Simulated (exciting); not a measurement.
# Core excitons at the Sc L₂,₃ edge of ScAlCO

Wanted: the near-edge spectrum and the bound core excitons at the Sc L₂,₃ edge of ScAlCO.

Calculated with exciting sodium; X-ray absorption, core-level Bethe-Salpeter equation, exchange and statically screened direct term, Tamm-Dancoff, all-electron LAPW+lo LDA, spinor conduction states.

### Step 1. The structure

The structure is hexagonal, space group P6_3mc (No. 186). Conventional cell: a = 3.241 Å, b = 3.241 Å, c = 10.172 Å, α = 90.00°, β = 90.00°, γ = 120.00°. Sc has 3 O at 2.17 Å and 3 C at 2.34 Å nearest. Nearest to Al lie 1 O at 1.79 Å and 3 C at 2.03 Å. O has 1 Al at 1.79 Å and 3 Sc at 2.17 Å nearest. Nearest to C lie 3 Al at 2.03 Å and 3 Sc at 2.34 Å. Farther neighbours and most contacts between anions are not listed.

As a file:

```xyz
8
Lattice="3.2409 0.0000 0.0000 -1.6205 2.8067 0.0000 0.0000 0.0000 10.1723" Properties=species:S:1:pos:R:3 pbc="T T T"
Sc    0.0000    1.8711    3.0910
Sc    1.6205    0.9356    8.1772
Al    0.0000    0.0000    0.2079
Al    0.0000    0.0000    5.2941
O     0.0000    0.0000    2.0015
O     0.0000    0.0000    7.0877
C     1.6205    0.9356    4.4987
C     0.0000    1.8711    9.5849
```

Differences between curves are given as r.m.s. difference over r.m.s. height.

### Step 2. Ground state

The species files are the program's own, with muffin-tin radii set in the input.

input.xml

```
<input>
  <title>ScAlCO</title>
  <structure speciespath="." autormt="false" epslat="1.0e-5">
    <crystal>
      <basevect>6.1244281631 0.0000000000 0.0000000000</basevect>
      <basevect>-3.0622140814 5.3039103729 0.0000000000</basevect>
      <basevect>0.0000000000 0.0000000000 19.2228685184</basevect>
    </crystal>
    <species speciesfile="Sc.xml" rmt="2.004">
      <atom coord="0.3333333333 0.6666666667 0.3038643600"/>
      <atom coord="0.6666666667 0.3333333333 0.8038643600"/>
    </species>
    <species speciesfile="Al.xml" rmt="1.906">
      <atom coord="0.0000000000 0.0000000000 0.0204416400"/>
      <atom coord="0.0000000000 0.0000000000 0.5204416400"/>
    </species>
    <species speciesfile="O.xml" rmt="1.382">
      <atom coord="0.0000000000 0.0000000000 0.1967596300"/>
      <atom coord="0.0000000000 0.0000000000 0.6967596300"/>
    </species>
    <species speciesfile="C.xml" rmt="1.821">
      <atom coord="0.6666666667 0.3333333333 0.4422533800"/>
      <atom coord="0.3333333333 0.6666666667 0.9422533800"/>
    </species>
  </structure>
  <groundstate do="fromscratch" xctype="LDA_PW" ngridk="4 4 2" rgkmax="6.5" gmaxvr="15" nempty="8" swidth="0.001" maxscl="100" epsengy="1e-5">
    <spin spinorb="true"/>
  </groundstate>
</input>
```

Started as:

```
> OMP_NUM_THREADS=1 mpirun -n 8 exciting
```

The log of the run:

```text
EXCITING SODIUM started
********************************************************************************
* Ground-state run starting from atomic densities                              *
********************************************************************************
+ Starting initialization                                                      +
 Lattice vectors (cartesian) :
      6.1244281631      0.0000000000      0.0000000000
     -3.0622140814      5.3039103729      0.0000000000
      0.0000000000      0.0000000000     19.2228685184
 Reciprocal lattice vectors (cartesian) :
      1.0259219538      0.5923163162     -0.0000000000
      0.0000000000      1.1846326324      0.0000000000
      0.0000000000     -0.0000000000      0.3268599221
 Unit cell volume                           :     624.4244744407
 Brillouin zone volume                      :       0.3972461420
 Species :    1 (Sc)
     parameters loaded from                 :    Sc.xml
     name                                   :    scandium
     nuclear charge                         :     -21.00000000
     electronic charge                      :      21.00000000
     atomic mass                            :   81949.61067000
     muffin-tin radius                      :       2.00400000
     # of radial points in muffin-tin       :     350
     atomic positions (lattice) :
       1 :   0.00000000  0.00000000  0.00000000
       2 :   0.33333333  0.66666667  0.50000000
 Species :    2 (Al)
     parameters loaded from                 :    Al.xml
     name                                   :    aluminium
     nuclear charge                         :     -13.00000000
     electronic charge                      :      13.00000000
     atomic mass                            :   49184.33493000
     muffin-tin radius                      :       1.90600000
     # of radial points in muffin-tin       :     300
     atomic positions (lattice) :
       1 :   0.66666667  0.33333333  0.71657728
       2 :   0.66666667  0.33333333  0.21657728
 Species :    3 (O)
     parameters loaded from                 :    O.xml
     name                                   :    oxygen
     nuclear charge                         :      -8.00000000
     electronic charge                      :       8.00000000
     atomic mass                            :   29165.12203000
     muffin-tin radius                      :       1.38200000
     # of radial points in muffin-tin       :     250
     atomic positions (lattice) :
       1 :   0.66666667  0.33333333  0.89289527
       2 :   0.66666667  0.33333333  0.39289527
 Species :    4 (C)
     parameters loaded from                 :    C.xml
     name                                   :    carbon
     nuclear charge                         :      -6.00000000
     electronic charge                      :       6.00000000
     atomic mass                            :   21894.16673000
     muffin-tin radius                      :       1.82100000
     # of radial points in muffin-tin       :     250
     atomic positions (lattice) :
       1 :   0.33333333  0.66666667  0.13838902
       2 :   0.00000000  0.00000000  0.63838902
 Total number of atoms per unit cell        :       8
 Spin treatment                             :    spin-polarised
 Spin-orbit coupling is included
 Global magnetic field (cartesian) :        0.00000000   0.00000000   0.00000000
 non-collinear magnetisation
 Number of Bravais lattice symmetries       :      24
 Number of crystal symmetries               :      12
 k-point grid                               :       4    4    2
 Total number of k-points                   :       8
 k-point set is reduced with crystal symmetries
 R^MT_min * |G+k|_max (rgkmax)              :       6.50000000
 Species with R^MT_min                      :       3 (O)
 Maximum |G+k| for APW functions            :       4.70332851
 Maximum |G| for potential and density      :      15.00000000
 G-vector grid sizes                        :      30    30    96
 Total number of G-vectors                  :   35617
 Maximum angular momentum used for
     APW functions                          :       8
     computing H and O matrix elements      :       8
     potential and density                  :       8
     inner part of muffin-tin               :       2
 Total nuclear charge                       :     -96.00000000
 Total electronic charge                    :      96.00000000
 Total core charge                          :      36.00000000
 Total valence charge                       :      60.00000000
 Number of empty states                     :       8
 Total number of valence states             :      78
 Maximum Hamiltonian size                   :    1166
 Maximum number of plane-waves              :    1110
 Total number of local-orbitals             :      56
 Exchange-correlation type                  :       3
     Perdew-Wang, Phys. Rev. B 45, 13244 (1992)
 Smearing scheme                            :    Gaussian
 Smearing width                             :       0.00100000
 Using multisecant Broyden potential mixing
+ Ending initialization                                                        +
********************************************************************************
* Groundstate module started                                                   *
********************************************************************************
 Output level for this task is set to normal
+ Self-consistent loop started                                                 +
 Density and potential initialised from atomic data
+ SCF iteration number :    1                                                  +
 Total energy                               :     -2234.71923353
 _______________________________________________________________
 Fermi energy                               :         0.17756423
 Kinetic energy                             :      2246.93575233
 Coulomb energy                             :     -4344.28339825
 Exchange energy                            :      -130.00991789
 Correlation energy                         :        -7.36166972
 No external B-field energy in total energy
 DOS at Fermi energy (states/Ha/cell)       :         0.00000000
 Electron charges :
     core                                   :        36.00000000
     core leakage                           :         0.00490289
     valence                                :        60.00000000
     interstitial                           :        12.10101578
     charge in muffin-tin spheres :
                  atom     1    Sc          :        18.06755241
                  atom     2    Sc          :        18.06755241
                  atom     3    Al          :        10.71946050
                  atom     4    Al          :        10.71946050
                  atom     5     O          :         6.94953545
                  atom     6     O          :         6.94953545
                  atom     7     C          :         6.21294375
                  atom     8     C          :         6.21294375
     total charge in muffin-tins            :        83.89898422
     total charge                           :        96.00000000
 Moments :
     interstitial                 :     0.00000000     0.00000000    -0.00000000
     moment in muffin-tin spheres :
         atom     1    Sc         :     0.00000000     0.00000000     0.00000000
         atom     2    Sc         :     0.00000000     0.00000000     0.00000000
         atom     3    Al         :     0.00000000     0.00000000     0.00000000
         atom     4    Al         :     0.00000000    -0.00000000     0.00000000
         atom     5     O         :     0.00000000     0.00000000     0.00000000
         atom     6     O         :     0.00000000     0.00000000     0.00000000
         atom     7     C         :     0.00000000     0.00000000     0.00000000
         atom     8     C         :     0.00000000     0.00000000     0.00000000
     total moment in muffin-tins  :     0.00000000     0.00000000     0.00000000
     total moment                 :     0.00000000     0.00000000    -0.00000000
 Estimated fundamental gap                  :         0.14285971
        valence-band maximum at    1      0.0000  0.0000  0.0000
     conduction-band minimum at    3      0.5000  0.0000  0.0000
[... further iterations ...]
| Convergence targets achieved. Performing final SCF iteration                 +
 Total energy                               :     -2234.49805373
 _______________________________________________________________
 Fermi energy                               :         0.28328568
 Kinetic energy                             :      2245.62912735
 Coulomb energy                             :     -4343.46180663
 Exchange energy                            :      -129.33894911
 Correlation energy                         :        -7.32642535
 No external B-field energy in total energy
 DOS at Fermi energy (states/Ha/cell)       :         0.00000000
 Electron charges :
     core                                   :        36.00000000
     core leakage                           :         0.00471310
     valence                                :        60.00000000
     interstitial                           :        13.60344943
     charge in muffin-tin spheres :
                  atom     1    Sc          :        18.45283979
                  atom     2    Sc          :        18.45283979
                  atom     3    Al          :        10.87674135
                  atom     4    Al          :        10.87674135
                  atom     5     O          :         6.45962747
                  atom     6     O          :         6.45962747
                  atom     7     C          :         5.40906667
                  atom     8     C          :         5.40906667
     total charge in muffin-tins            :        82.39655057
     total charge                           :        96.00000000
 Moments :
     interstitial                 :     0.00000000     0.00000000     0.00000000
     moment in muffin-tin spheres :
         atom     1    Sc         :    -0.00000000     0.00000000     0.00000000
         atom     2    Sc         :     0.00000000    -0.00000000     0.00000000
         atom     3    Al         :     0.00000000     0.00000000     0.00000000
         atom     4    Al         :     0.00000000     0.00000000     0.00000000
         atom     5     O         :     0.00000000    -0.00000000     0.00000000
         atom     6     O         :     0.00000000     0.00000000     0.00000000
         atom     7     C         :    -0.00000000     0.00000000     0.00000000
         atom     8     C         :    -0.00000000    -0.00000000     0.00000000
     total moment in muffin-tins  :     0.00000000     0.00000000     0.00000000
     total moment                 :     0.00000000     0.00000000     0.00000000
 Estimated fundamental gap                  :         0.03908796
        valence-band maximum at    1      0.0000  0.0000  0.0000
     conduction-band minimum at    3      0.5000  0.0000  0.0000
+ Self-consistent loop stopped                                                 +
 STATE.OUT is written
********************************************************************************
* Groundstate module stopped                                                   *
********************************************************************************
 Total time spent (seconds)                 :       129.41
| EXCITING SODIUM stopped                                                      =
```

Elapsed: 2.2 min, on 8 MPI ranks of Arm Neoverse V1, shared host.

The mesh shows a gap of 1.06 eV. Core levels (Dirac, from the valence top):

```csv
atom,level,energy (eV)
Sc,1s1/2,-4378.0
Sc,2s1/2,-466.6
Sc,2p1/2,-384.7
Sc,2p3/2,-380.1
Al,1s1/2,-1497.6
Al,2s1/2,-101.1
O,1s1/2,-502.2
C,1s1/2,-260.7
```

### Step 3. A richer basis for the empty states

Each species file gets more local orbitals, built from u and its energy derivative at 0.15 Ha and u at 0.9 Ha.

input.xml is that of step 2.

SPECIES.xml, added lines

```
<lo l="L">  <!-- L = 0, 1, 2 -->
  <wf matchingOrder="0" trialEnergy="0.1500" searchE="false"/>
  <wf matchingOrder="1" trialEnergy="0.1500" searchE="false"/>
  <wf matchingOrder="0" trialEnergy="0.9000" searchE="false"/>
</lo>
```

Started as:

```
> OMP_NUM_THREADS=1 mpirun -n 8 exciting
```

The log of the run:

```text
EXCITING SODIUM started
********************************************************************************
* Ground-state run starting from atomic densities                              *
********************************************************************************
+ Starting initialization                                                      +
[... lattice and species ...]
 Spin treatment                             :    spin-polarised
 Spin-orbit coupling is included
[...]
valence-band maximum at    1      0.0000  0.0000  0.0000
     conduction-band minimum at    3      0.5000  0.0000  0.0000
+ Self-consistent loop stopped                                                 +
 STATE.OUT is written
********************************************************************************
* Groundstate module stopped                                                   *
********************************************************************************
 Total time spent (seconds)                 :       145.43
| EXCITING SODIUM stopped                                                      =
[key lines of the parts left out:]
Total energy                               :     -2234.50006662
Fermi energy                               :         0.28354463
```

Elapsed: 2.5 min, on 8 MPI ranks.

Against the first ground state the total energy moves by -7 meV an atom and the gap by 0.00 eV.

(Part 1 of 3 ends here.)

[Banner, clock and machine lines of the logs are left out without a mark of their own.]

[Logs are printed without paths, hosts, clocks, repeated set-up lines and the standing remarks that a program may print on its own settings, such as how far it seeks lower states.]

[Hosts, paths, dates, database ids (printed as entryN), source tags and the programs' standing remarks are cut or masked in the printed files.]
